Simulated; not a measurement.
# How CsPbCl3 absorbs and reflects light

Wanted: where CsPbCl3 starts to absorb, how strongly, and its refractive index.

Calculated with an electronic-structure code; DFT, PBE, plane-wave PAW, default files, scalar-relativistic, independent-particle optical response without local fields.

## Step 1: The starting structure

It takes space group Pm-3m (No. 221, cubic). The conventional cell has a = 5.605 Å, b = 5.605 Å, c = 5.605 Å, α = 90.00°, β = 90.00°, γ = 90.00°. Nearest to Pb lie 6 Cl at 2.80 Å. Nearest to Cs lie 12 Cl at 3.96 Å. Cl has 2 Pb at 2.80 Å and 4 Cs at 3.96 Å nearest. Farther neighbours and most contacts between anions are not listed.

Coordinates:

```cif
data_structure
_symmetry_space_group_name_H-M 'Pm-3m'
_symmetry_Int_Tables_number 221
_cell_length_a 5.6050
_cell_length_b 5.6050
_cell_length_c 5.6050
_cell_angle_alpha 90.000
_cell_angle_beta 90.000
_cell_angle_gamma 90.000
_cell_volume 176.09
loop_
_atom_site_label
_atom_site_type_symbol
_atom_site_symmetry_multiplicity
_atom_site_Wyckoff_symbol
_atom_site_fract_x
_atom_site_fract_y
_atom_site_fract_z
_atom_site_occupancy
Pb1 Pb 1 b 0.50000 0.50000 0.50000 1
Cs1 Cs 1 a 0.00000 0.00000 0.00000 1
Cl1 Cl 3 c 0.50000 0.00000 0.50000 1
```

## Step 2: Ground state and bands

The self-consistent density comes first; it also tells whether there is a gap, which decides the occupations and the need for a Drude term.

This step: DFT, PBE, plane-wave PAW, default files, scalar-relativistic, ground state.

Input file input.yaml:

```yaml
crystal:
  lattice:
    - [5.605, 0.0, 0.0]
    - [0.0, 5.605, 0.0]
    - [0.0, 0.0, 5.605]
  atoms:
    - { symbol: Pb, position: [0.5, 0.5, 0.5] }
    - { symbol: Cs, position: [0.0, 0.0, 0.0] }
    - { symbol: Cl, position: [0.5, 0.0, 0.5] }
    - { symbol: Cl, position: [0.0, 0.5, 0.5] }
    - { symbol: Cl, position: [0.5, 0.5, 0.0] }
kpoints:
  mp_grid: { grid: [4, 4, 4] }
  band_path:
    path:
      - [[0.0, 0.0, 0.0], [0.0, 0.5, 0.0], [0.5, 0.5, 0.0], [0.0, 0.0, 0.0], [0.5, 0.5, 0.5], [0.0, 0.5, 0.0]]
      - [[0.5, 0.5, 0.0], [0.5, 0.5, 0.5]]
    npoints: 10
scf:
  occupations: { method: fermi_dirac, width: 0.05 }
  n_extra_bands: 9
hamiltonian:
  xc: pbe
  pseudopotentials: { kind: paw }
output:
  forces: true
  stress: true
  populations: true
  write_bands: true
  write_density: true
  write_potential: true
  elf: true
  volumetric_format: npy
```

The run is started by

```sh
> dft run input.yaml --threads 4 --pin off --max-ram 8192MiB --backend cpu --events-out ev --progress --plain --runs-dir out
```

Numbers of over 12 decimals in the logs are rounded to 6 here.

Output:

```text
scf.n_extra_bands = 9 over 22 filled bands (N_el = 44.0): the run solves 31 bands
Engine: dft, aarch64-unknown-linux-gnu
Pseudopotentials: kind: paw
Pseudopotential: Pb, paw, valence charge 14, recommended cutoff 420 eV (normal), Pb.paw
Pseudopotential: Cs, paw, valence charge 9, recommended cutoff 420 eV (normal), Cs.paw
Pseudopotential: Cl, paw, valence charge 7, recommended cutoff 420 eV (normal), Cl.paw
Functional definition: PBE
  parameter kappa = 0.804
  parameter beta = 0.066725
  exchange = pbe_x(kappa = kappa, mu = beta*pi^2/3)
  correlation = pbe_c(beta = beta)
Crystal: 5 atoms, lattice volume = 176.087 Å³
Basis set: ecut = 420 eV, 3407 PW (Γ), exchange–correlation on 80×80×80 points (8 copies of the dense FFT grid, shifted against one another)
Bands: 31, of which v1, the nominal top of the filled ones, is band 22 counted from 1 (21 counted from 0)
Symmetry: 48 space group operations
Space group: Pm-3m (ITA 221), of the structure as read, at distance tolerance 5.6e-5 Å
k-points: 10 of 64
Non-local potential: Pb, projectors of the file, l = 0: 2, l = 1: 2, l = 2: 2, l = 3: 2
Non-local potential: Cs, projectors of the file, l = 0: 3, l = 1: 2, l = 2: 2, l = 3: 2
Non-local potential: Cl, projectors of the file, l = 0: 2, l = 1: 2, l = 2: 2
PAW form: soft (Blöchl's): semilocal exchange-correlation on the pseudo side does not see the compensation charge
PAW one-centre angular grid: Pb, 590 points (default); XC on 64 Gauss nodes
PAW one-centre angular grid: Cs, 194 points (default); XC on 64 Gauss nodes
PAW one-centre angular grid: Cl, 110 points (default); XC on 64 Gauss nodes
Initial density: superposition of atomic densities (neutral atoms: chi_scale 0, normalization atom), corrected by the library's trained network
Initial wavefunctions: pseudopotential atomic-orbital guess
Functional: x = pbe(κ = 0.804, μ = 0.219515), c = pbe(β = 0.066725)
SCF iter   1: F=—  HF=-20823.255764 eV  |F-HF|=—  |Δ(HF+E_count)|=         —  Δρ=5.38e-4  dr2=6.90e-4  ethr=1.77e-3  ⟨swp⟩=8.1  Hψ=1707  notcnv=0  defer=3
preconditioner: auto → Resta (q_TF=auto, 2.165 Å⁻¹)  ε∞=2.7  [insulator: Δε(μ)=1.936 eV  Ē_g=14.000 eV  σ=0.050 eV  W_gap=1.00  n_scr=26 (ndim 8)  ℏωp=18.1 eV  f_vac=0.062  D(μ)=0.00/eV (n_scr^D=0)  ε∞_Penn≈2.7]
SCF iter   2: F=—  HF=-20823.254533 eV  |F-HF|=—  |Δ(HF+E_count)|=   1.23e-3  Δρ=2.53e-4  dr2=1.05e-4  ethr=1.57e-6  ⟨swp⟩=2.9  Hψ=669  notcnv=0  defer=10
SCF iter   3: F=—  HF=-20823.254562 eV  |F-HF|=—  |Δ(HF+E_count)|=   2.92e-5  Δρ=1.04e-4  dr2=1.42e-5  ethr=2.40e-7  ⟨swp⟩=2.0  Hψ=484  notcnv=0  defer=10
SCF iter   4: F=—  HF=-20823.254565 eV  |F-HF|=—  |Δ(HF+E_count)|=   2.71e-6  Δρ=3.26e-5  dr2=1.65e-6  ethr=3.22e-8  ⟨swp⟩=2.5  Hψ=454  notcnv=0  defer=10
iter 5 did not close the SCF: its close was put off for the readings that it lacked (scf_convergence_deferred on its scf_iter line)
SCF iter   5: F=-20823.254568 eV  HF=-20823.254568 eV  |F-HF|=7.90e-8  |Δ(HF+E_count)|=   3.07e-6  Δρ=4.73e-6  dr2=4.05e-8  ethr=3.75e-9  ⟨swp⟩=2.0  Hψ=494  notcnv=0  defer=10
SCF iter   6: F=-20823.254568 eV  HF=-20823.254568 eV  |F-HF|=1.71e-9  |Δ(HF+E_count)|=   9.34e-8  Δρ=5.35e-7  dr2=7.13e-10  ethr=9.21e-11  ⟨swp⟩=11.3  Hψ=2271  notcnv=0
SCF 1 converged in 6 iterations: F = -20823.254568 eV  dr2 = 7.13e-10
  greatest PAW one-centre occupation: 0.983 electrons in one spin orbital (limit 2), on the Pb atom at site 0 (counted from 0), in its partial waves of l = 2
NSCF: frozen V_eff on 62 k-points
SCF converged after 6 iterations
Free energy (F): -20823.254568 eV
Harris-Foulkes:  -20823.254568 eV  (|F-HF|=1.71e-9)
Internal energy: -20823.254568 eV  (E = F + TS)
E sigma→0 (E₀):  -20823.254568 eV
Fermi energy:    5.057530 eV
--- Per-component energies (eV) ---
  E_band       = -234.020995
  E_kinetic    = 913.644676
  E_local      = -2668.271407  (includes V_loc(G=0)·N_el)
  E_nonlocal   = 465.775322
  E_hartree    = 1011.036653
  E_xc         = -718.582117
  E_vxc        = -627.253675  (∫ρ·V_xc dr)
  E_paw        = -17446.658709  (= ΣΔE_a)
  E_vpaw       = -339.989065  (= ΣTr[D̂ρ^β])
  E_aug_tail   = 0.000317  (compensation charges beyond the density's cutoff)
  E_ewald      = -2380.199303
  E_smearing   = -0.000000  (= −TS)
  E_closure    = -0.000000  (closes the sum)
  Σ components = -20823.254568   (vs F -20823.254568, Δ=0.00e0)
--- Forces (eV/Å), atoms counted from 1 ---
  atom   1  Pb     0.00000000    -0.00000000     0.00000000
  atom   2  Cs    -0.00000000     0.00000000     0.00000000
  atom   3  Cl     0.00000000    -0.00000000    -0.00000000
  atom   4  Cl     0.00000000    -0.00000000    -0.00000000
  atom   5  Cl     0.00000000    -0.00000000     0.00000000
  max |Σ_I F_I| component: 1.85e-28 eV/Å
--- Stress (GPa, compression-positive) ---
        1.856824      -0.000000       0.000000
       -0.000000       1.856824       0.000000
        0.000000       0.000000       1.856824
  P = ⅓ Tr σ = 1.8568 GPa (18.568 kbar)
--- Band table (eV; the first three rows and the last of 10) ---
  k-point 0: bands = [... 18 lower, 1.4707, 1.5782, 1.5782, 1.5782, 7.4573, 8.3925, 8.3925, 9.3016, ... 5 higher]
  k-point 1: bands = [... 18 lower, 1.4216, 1.5233, 1.5233, 1.6771, 7.9621, 8.7425, 8.7969, 8.9438, ... 5 higher]
  k-point 2: bands = [... 18 lower, 1.3729, 1.4678, 1.4678, 2.4264, 7.1389, 8.7951, 9.3023, 9.4428, ... 5 higher]
  k-point 9: bands = [... 18 lower, 1.8981, 1.8981, 1.8981, 4.1221, 6.0485, 6.0485, 6.0485, 9.2141, ... 5 higher]
--- Löwdin populations: 5 sites ---
  site symbol       q [e]
     0     Pb     13.2644
     1     Cs      8.1917
     2     Cl      7.4693
     3     Cl      7.4693
     4     Cl      7.4693
  spilling = 0.003092 (of n_electrons = 44.000000)
```

It took 3.2 s on 4 threads of Arm Neoverse V1, shared host; peak memory 0.53 GiB.

Read-outs, printed or worked out from the files:

| Item | Value |
| --- | --- |
| free energy | -20823.2546 eV |
| Fermi energy | 5.058 eV |
| gap by band count | 1.926 eV |
| electrons | 44 |
| symmetry operations | 48 |
| pressure | 1.857 GPa |
| gap on the k-mesh | 1.926 eV |
| volume | 176.1 Å³ |
| gap on the path | 1.926 eV |
| least direct gap on the path | 1.926 eV |

There is a gap, 1.93 eV on the path, so no carriers' term is needed. The cell is left with a pressure of 1.9 GPa, as it stands unrelaxed at this level.

Electronic bands along the path, in eV, zero at the Fermi level; v1 is the highest filled band, c1 the lowest empty one:

```csv
point,v4,v3,v2,v1,c1,c2,c3,c4
Γ,-3.59,-3.48,-3.48,-3.48,2.40,3.33,3.33,4.24
halfway,-3.64,-3.53,-3.53,-3.38,2.90,3.69,3.74,3.89
X,-3.69,-3.59,-3.59,-2.63,2.08,3.74,4.25,4.38
halfway,-3.68,-3.60,-3.35,-2.39,1.82,3.14,4.17,4.21
M,-3.77,-3.71,-3.17,-1.75,1.58,1.58,3.98,4.44
halfway,-3.60,-3.57,-3.38,-3.20,3.14,3.31,3.69,4.09
Γ,-3.59,-3.48,-3.48,-3.48,2.40,3.33,3.33,4.24
halfway,-3.40,-3.40,-3.38,-3.04,2.97,2.97,3.05,3.93
R,-3.16,-3.16,-3.16,-0.94,0.99,0.99,0.99,4.16
halfway,-3.44,-3.41,-3.31,-2.19,1.54,2.73,2.89,4.26
X,-3.69,-3.59,-3.59,-2.63,2.08,3.74,4.25,4.38
jump to M,-3.77,-3.71,-3.17,-1.75,1.58,1.58,3.98,4.44
halfway,-3.38,-3.38,-3.16,-1.55,1.28,1.28,2.55,4.52
R,-3.16,-3.16,-3.16,-0.94,0.99,0.99,0.99,4.16
```

ELF in the ac plane at fractional y = 0.500, with atoms of Pb and Cl within 0.2 Å of it. It is the smooth field of the valence electrons, not physical close to the nuclei.

Ten even steps from '_' (0.00) to '@' (0.88), each cell a mean:
```
______--##@@@@##**%%@@%%++..____
______..++%%@@@@@@@@@@##--______
::..____..++##%%%%##**--..____..
**++::____..::------::____..--++
@@%%++::__..::----::::..__--##%%
@@@@%%==..--==========::::**@@@@
%%@@@@++::====....::==::--##@@%%
==%%@@**::==--____..==----%%@@**
**%%@@**::==--____..==----%%@@##
@@@@@@++..--==----====::::##@@@@
@@@@##--..::--======--....++%%@@
##**--..__....::::::..____..++##
--::____..--++****++==::____..--
________--##@@@@@@@@%%++::______
______::**@@@@%%%%@@@@%%++..____
______--##@@@@**==%%@@@@**::____
```
Atoms in or near the plane, at fractional coordinates: Pb at (0.50, 0.50), Cl at (0.00, 0.50), Cl at (0.50, 0.00).

Electrostatic potential energy in the ac plane at fractional y = 0.500, with atoms of Pb and Cl within 0.2 Å of it. With pseudopotentials it is smooth inside the atoms' cores, unlike the true potential.

Values in eV, 16 rows by 16 columns, each cell a mean:
```
  8   8   9   9   8   2 -23 -42 -45 -37  -9   6   8   9   9   8
  9   9   9   9   8   5  -6 -23 -28 -16   1   7   9   9   9   9
  9   9   9   9   8   7   4   0  -2   2   6   8   9   9   9   9
  8   9   9   8   8   7   5   4   3   4   6   7   8   9   9   8
  5   7   8   8   7   4   1  -3  -5  -1   3   6   7   8   7   6
-13  -5   4   6   5   0 -15 -30 -33 -25  -7   3   6   6   1  -9
-41 -30  -6   4   3 -10 -34 -35 -32 -36 -25  -1   4   2 -16 -37
-45 -41 -14   3   2 -17 -37 -26 -21 -32 -33  -5   3  -2 -28 -45
-44 -36 -11   3   2 -14 -36 -30 -26 -35 -30  -3   4   0 -23 -42
-28 -16   0   5   4  -4 -26 -36 -37 -34 -15   1   5   4  -6 -23
  0   4   6   7   6   3  -4 -14 -17 -10   0   4   7   7   5   2
  8   8   8   8   7   6   4   2   2   3   5   7   8   8   8   8
  9   9   9   9   8   7   5   3   3   4   6   8   8   9   9   9
  9   9   9   9   8   6   0 -11 -14  -6   4   8   9   9   9   9
  8   8   9   9   8   4 -16 -36 -41 -30  -5   7   9   9   9   8
  8   8   9   9   8   0 -28 -44 -45 -41 -13   5   8   9   9   8
```
Atoms in or near the plane, at fractional coordinates: Pb at (0.50, 0.50), Cl at (0.00, 0.50), Cl at (0.50, 0.00).

## Step 3: Spectrum

The spectrum is a sum over vertical transitions between filled and empty bands at the fixed density, so many empty bands are needed.

This step: DFT, PBE, plane-wave PAW, default files, scalar-relativistic, independent-particle optical response without local fields.

input.yaml, the sections that differ from step 2:

```yaml
kpoints:
  mp_grid: { grid: [4, 4, 4] }
scf:
  occupations: { method: fixed }
output:
  optics:
    e_range: [0, 20]
    de: 0.05
    sigma: 0.15
    nscf_kmesh: { grid: [4, 4, 4] }
    bands: { spectra_wanted_up_to: 20 }
# crystal, hamiltonian: as in step 2
```

Output:

```text
[...]
Crystal: 5 atoms, lattice volume = 176.087 Å³
Basis set: ecut = 420 eV, 3407 PW (Γ)
Bands: 27, of which v1, the nominal top of the filled ones, is band 22 counted from 1 (21 counted from 0)
Symmetry: 48 space group operations
[...]
k-points: 10 of 64
[...]
SCF iter   1: F=—  HF=-20823.255943 eV  |F-HF|=—  |Δ(HF+E_count)|=         —  Δρ=4.95e-4  dr2=5.49e-4  ethr=1.77e-3  ⟨swp⟩=4.9  Hψ=1116  notcnv=0  defer=24
[...]
SCF iter   8: F=-20823.254648 eV  HF=-20823.254648 eV  |F-HF|=0.00e0  |Δ(HF+E_count)|=  2.55e-11  Δρ=4.02e-8  dr2=4.04e-12  ethr=1.00e-12  ⟨swp⟩=11.8  Hψ=1327  notcnv=0
SCF 1 converged in 8 iterations: F = -20823.254648 eV  dr2 = 4.04e-12
[...]
NSCF: frozen V_eff on 10 k-points
output.optics: what the bands over the 97 summed would add to eps1, eps2 and the energy-loss function is held between a lower and an upper bound (7 Lanczos steps). eps1, eps2 and their loss function (loss_summed_bands) are given on every row as the summed bands alone make them. Along an axis, on a row where the two bounds hold the loss function to about 1 % of the greater of itself and 0.5 % of |1/eps|, its cell (loss_completed) is given, with the completed eps1 and eps2 that it is formed of (a cell that is left empty reads nan in the table and null in the record). The two bounds hold it so along every axis on all 401 rows up to 20.000 eV. [rest of the remark cut]
SCF converged after 8 iterations
Free energy (F): -20823.254648 eV
[...]
Internal energy: -20823.254648 eV  (E = F + TS)
E sigma→0 (E₀):  -20823.254648 eV
Fermi energy:    4.122120 eV
[...]
--- Band table (eV; the first three rows and the last of 10) ---
  k-point 0: bands = [... 18 lower, 1.4707, 1.5782, 1.5782, 1.5782, 7.4574, 8.3927, 8.3927, 9.3016, ... 1 higher]
  k-point 1: bands = [... 18 lower, 1.4216, 1.5234, 1.5234, 1.6772, 7.9622, 8.7426, 8.7971, 8.9439, ... 1 higher]
  k-point 2: bands = [... 18 lower, 1.3729, 1.4678, 1.4678, 2.4264, 7.1389, 8.7953, 9.3025, 9.4428, ... 1 higher]
  k-point 9: bands = [... 18 lower, 1.8981, 1.8981, 1.8981, 4.1221, 6.0485, 6.0485, 6.0485, 9.2141, ... 1 higher]
```

The job ended after 18 s (4 threads; peak memory 1.1 GiB; 68 s of CPU time).

Read-outs, printed or worked out from the files:

```
electronic dielectric constant ε∞, mean over x, y and z (by symmetry where fewer were run)                                                          : 4.299
absorption onset, first axis (α over 10⁴ cm⁻¹, or the direct gap if that lies higher)                                                               : 1.954 eV
main peak of Im epsilon, first axis                                                                                                                 : 7.986 eV
photocurrent from vertical transitions in a film 500 nm thick on a perfect mirror (two passes), AM1.5G, no front reflection, all carriers collected : 15.20 mA/cm²
least direct gap on the mesh                                                                                                                        : 1.926 eV
bands summed                                                                                                                                        : 97
spectra valid up to                                                                                                                                 : 27.01 eV
program's estimate of the k-sum error in Im epsilon                                                                                                 : 0.15 %
electrons in the f-sum                                                                                                                              : 37.49
```

The Im ε, any direction has structure finer than the step of the table below, so its rows give means over 0.5 eV, whole bins alone (the curve runs from 0 to 20 eV). Peaks (eV: height): 4.65: 3.58, 8.00: 3.88, 10.95: 3.67, 12.15: 2.42, 13.85: 3.47, 14.40: 3.76.

Im ε, any direction against photon energy; means over each step:

```csv
photon energy (eV),"Im ε, any direction"
1.0,0
1.5,0.00109
2.0,0.342
2.5,1.05
3.0,1.91
3.5,3.20
4.0,3.16
4.5,3.48
5.0,3.37
5.5,3.10
6.0,2.42
6.5,2.31
7.0,2.06
7.5,2.21
8.0,3.47
8.5,2.77
9.0,2.04
9.5,1.43
10.0,1.66
10.5,2.21
11.0,3.27
11.5,1.98
12.0,2.23
12.5,2.14
13.0,2.54
13.5,3.08
14.0,3.18
14.5,3.15
15.0,1.33
15.5,0.923
16.0,1.06
16.5,1.09
17.0,0.982
17.5,0.690
18.0,0.533
18.5,0.507
19.0,0.542
19.5,0.624
```

Table of Re ε, any direction by photon energy:

```csv
photon energy (eV),"Re ε, any direction"
0.0,4.30
0.5,4.34
1.0,4.46
1.5,4.72
2.0,5.41
2.5,5.53
3.0,5.79
3.5,4.86
4.0,4.09
4.5,3.59
5.0,2.88
5.5,1.87
6.0,2.15
6.5,1.85
7.0,2.67
7.5,2.50
8.0,2.06
8.5,0.870
9.0,0.885
9.5,1.45
10.0,1.80
10.5,2.62
11.0,1.00
11.5,0.997
12.0,1.41
12.5,1.39
13.0,1.31
13.5,0.718
14.0,-0.0443
14.5,-1.29
15.0,-1.24
15.5,-0.415
16.0,-0.0602
16.5,-0.135
17.0,-0.305
17.5,-0.187
18.0,-0.0340
18.5,0.146
19.0,0.260
19.5,0.220
20.0,0.197
```

The reflectivity at normal incidence, any direction has structure finer than the step of the table below, so its rows give means over 1 eV, whole bins alone (the curve runs from 0 to 20 eV). Peaks (eV: height): 3.4: 20.2, 8.1: 20.1, 11.1: 21.5, 14.9: 46.1, 17.2: 27.2, 19.8: 13.8.

Table of reflectivity at normal incidence, any direction by photon energy; means over each step:

photon energy (eV), reflectivity at normal incidence, any direction (%) and a bar from the least value:
```
        1       12.8 ####
        2       15.5 #######
        3       18.6 #########
        4       18.2 #########
        5       17.7 #########
        6       13.4 #####
        7       11.2 ###
        8       16.9 ########
        9       12.1 ###
       10        8.4 
       11       16.8 ########
       12       12.0 ###
       13       14.8 ######
       14       23.8 ##############
       15       41.1 ##############################
       16       21.1 ############
       17       24.0 ##############
       18       20.3 ###########
       19       10.6 ##
```

The loss function −Im 1/ε at q → 0, any direction has structure finer than the step of the table below, so its rows give means over 1 eV, whole bins alone (the curve runs from 0 to 20 eV). Peaks (eV: height): 9.2: 0.453, 18.1: 2.01.

The loss function −Im 1/ε at q → 0, any direction by energy loss; means over each step:

```csv
energy loss (eV),"loss function −Im 1/ε at q → 0, any direction"
1,0
2,0.0130
3,0.0550
4,0.118
5,0.176
6,0.239
7,0.223
8,0.218
9,0.398
10,0.256
11,0.293
12,0.355
13,0.301
14,0.302
15,0.480
16,0.944
17,1.01
18,1.77
19,1.53
```

Values under 1 per cm are given as 1. Absorption coefficient, any direction against photon energy:

```csv
photon energy (eV),"absorption coefficient, any direction (1/cm)"
0.00,1
1.00,1
2.00,14261
3.00,1.1e5
4.00,2.9e5
5.00,4.3e5
6.00,4.4e5
7.00,4.2e5
8.00,8.8e5
9.00,7.6e5
10.00,5.7e5
11.00,1.3e6
12.00,9.6e5
13.00,1.1e6
14.00,1.8e6
15.00,1.9e6
16.00,1.2e6
17.00,1.4e6
18.00,9.7e5
19.00,7.6e5
20.00,8.1e5
```

From ε follow the optical constants at some laser and lamp lines:

```csv
wavelength (nm),n,k,R (%),1/α
800,2.18,0.000,13.8,over 1 mm
532,2.35,0.180,16.5,235 nm
450,2.39,0.289,17.5,124 nm
405,2.45,0.407,18.8,79 nm
308,2.15,0.727,17.7,34 nm
248,1.90,0.857,16.9,23 nm
193,1.62,0.783,13.3,20 nm
```

A film 1 µm thick would pass 5 % of daylight and look red, dark in transmission (x = 0.637, y = 0.357). A larger true gap would move the edge to shorter wavelengths and change the colour.

The f-sum over the summed bands holds 37.5 of the cell's 44 electrons outside the frozen cores. Up to 20 eV the strength has a mean oscillator energy of 8.3 eV, close to the main peak.

(Part 1 of 2 ends here.)

[Logs are printed without paths, hosts, clocks, repeated set-up lines and the standing remarks that a program may print on its own settings, such as how far it seeks lower states.]

[Hosts, paths, dates, database ids (printed as entryN), source tags and the programs' standing remarks are cut or masked in the printed files.]
